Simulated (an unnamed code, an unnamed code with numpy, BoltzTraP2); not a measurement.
# K2Se: |S| of electrons against n = N_ionised, fitted and tested on a withheld row

System: K2Se, 2 K and 1 Se in the cell, space group Fm-3m. Cell as run: a = 5.271, b = 5.271, c = 5.271 Å, angles 60.0, 60.0, 60.0°, 3 atoms. From the study “What limits the mobility in K2Se”.

Method: DFT LDA, scalar-relativistic, plane waves, PAW (unnamed code). Settings shared by all rows: cutoff 420 eV. The relaxation-time mobilities include in-scattering, computed again from the inputs after a first pass without it. The continuum model cannot tell whether a carrier traps itself on a few atoms, as holes do in many halides and oxides. Two models stand side by side: the polaron model dresses the carrier and counts polar modes alone, while the relaxation-time model keeps the bare mass and adds acoustic and impurity scattering, so their mobilities need not agree. Hellwarth's formula also reads low where kT is well under the phonon energy, by about 3kT/2ħω. These are closed-form models on parabolic, isotropic bands, good for trends.

Parabolic valleys; elastic rates added, polar scattering with in-scattering (Rode's ladder).

Results; the value marked ? is withheld:

```csv
n = N_ionised (cm⁻³),|S| of electrons (μV/K)
1.000e15,936
1.000e16,740
1.000e17,?
1.000e18,363
1.000e19,180
1.000e20,55
```

**Question.** Fit the rows given and predict the |S| of electrons at n = N_ionised = 1.000e17 cm⁻³.

**Law.** For a non-degenerate semiconductor the Seebeck coefficient moves by (k/e) ln 10 = 198 μV/K for each decade of carriers, a straight line in log10 n. Only rows with |S| over 200 μV/K (a picked bound, near the onset of degeneracy) and past any maximum of |S| are used. In symbols, S = c0 + c1 log10 n, with |S| of electrons in μV/K.

**Fit.** Least squares on 3 rows: the means are 16.3333 for log10 n and 679.667 for the value; the sums about the means are Sxx = 4.66667 and Sxy = -889.667. So c1 = Sxy/Sxx = -190.64 and c0 = 679.667 − c1 × 16.3333 = 3793.5.

```
n = N_ionised (cm⁻³)  log10 n  computed    fit  computed − fit
            1.000e15       15       936  933.9             2.1
            1.000e16       16       740  743.3            -3.3
            1.000e18       18       363  362.0             1.0
```

The slope is -191 μV/K a decade, 96 % of the non-degenerate 198.

**Prediction.** At n = N_ionised = 1.000e17 cm⁻³, log10 n = 17, so the law predicts 552.6 μV/K. The computed value is 549 μV/K, 3.6 below the prediction (0.7 % of it). The row lies between fitted rows, so this is an interpolation.

Measured cost of this study's runs, whether or not they are used above (LDA, K2Se, 3 atoms), all on 2 threads of Intel Xeon 6975P-C (Granite Rapids), shared host:

| program | run | k-mesh | cutoff | dense mesh | runs | wall time |
| --- | --- | --- | --- | --- | --- | --- |
| unnamed code | SCF | 4×4×4 | 420 eV | – | 1 | 0.53 s |
| unnamed code | cell relaxation | 6×6×6 | 420 eV | – | 3 | 1.3 to 3.2 s each |
| unnamed code | SCF | 6×6×6 | 420 eV | – | 2 | 0.86 to 1.5 s each |
| unnamed code | SCF, dense-mesh levels and bands, from a saved state | 6×6×6 | 420 eV | 14×14×14 | 1 | 3.1 s |
| unnamed code | SCF and states at listed k-points, from a saved state | 6×6×6 | 420 eV | – | 1 | 2.6 s |
| BoltzTraP2 | BoltzTraP2 interpolation and integration | – | – | 14×14×14 | 1 | 2.9 s |
| unnamed code | SCF and states at listed k-points | 6×6×6 | 420 eV | – | 4 | 0.89 to 1.8 s each |
| unnamed code | relaxation of atoms and states at listed k-points | 6×6×6 | 420 eV | – | 2 | 3.6 s each |
| unnamed code | DFPT phonons | 6×6×6 | 420 eV | – | 1 | 23 s |

[Launcher and loader lines and one remark on files are left out of these logs.]

[Logs are printed without paths, hosts, clocks, repeated set-up lines and the standing remarks that a program may print on its own settings, such as how far it seeks lower states.]

[Hosts, paths, dates, database ids (printed as entryN), source tags and the programs' standing remarks are cut or masked in the printed files.]
